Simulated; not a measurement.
Computed results, one entry a study.

**LuP (Fm-3m): relaxing the cell for a phonon run**

Symmetry: Fm-3m, No. 225, cubic system. The conventional cell has a = 5.391 Å, b = 5.391 Å, c = 5.391 Å, α = 90.00°, β = 90.00°, γ = 90.00°. Nearest to Lu lie 6 P at 2.70 Å. P has 6 Lu at 2.70 Å nearest. Farther neighbours are not listed.

```
method                                       : DFT LDA, scalar-relativistic, plane waves, PAW
program                                      : unnamed code
settings of one run                          : cutoff 420 eV, 12×12×12 k-mesh, Methfessel-Paxton occupations, smearing width 0.15 eV
cost                                         : 3 runs, 23 s in all on 4 threads of Arm Neoverse N1, shared host (the runs of this entry)
notes                                        : Spin-orbit coupling is left out, which can matter for the heavy elements here.
space group after relaxation (within 0.01 Å) : Fm-3m
lattice constant a                           : 5.391 Å
lattice constant b                           : 5.391 Å
lattice constant c                           : 5.391 Å
volume per atom                              : 19.6 Å³
```

The forces vanish by symmetry and the pressure is 0.004 GPa, within the tolerances set. The cell now holds 19.58 Å³/atom. The relaxation keeps the symmetry of its start, so it says nothing on stability against lower symmetry.

[Logs are printed without paths, hosts, clocks, repeated set-up lines and the standing remarks that a program may print on its own settings, such as how far it seeks lower states.]

[Hosts, paths, dates, database ids (printed as entryN), source tags and the programs' standing remarks are cut or masked in the printed files.]
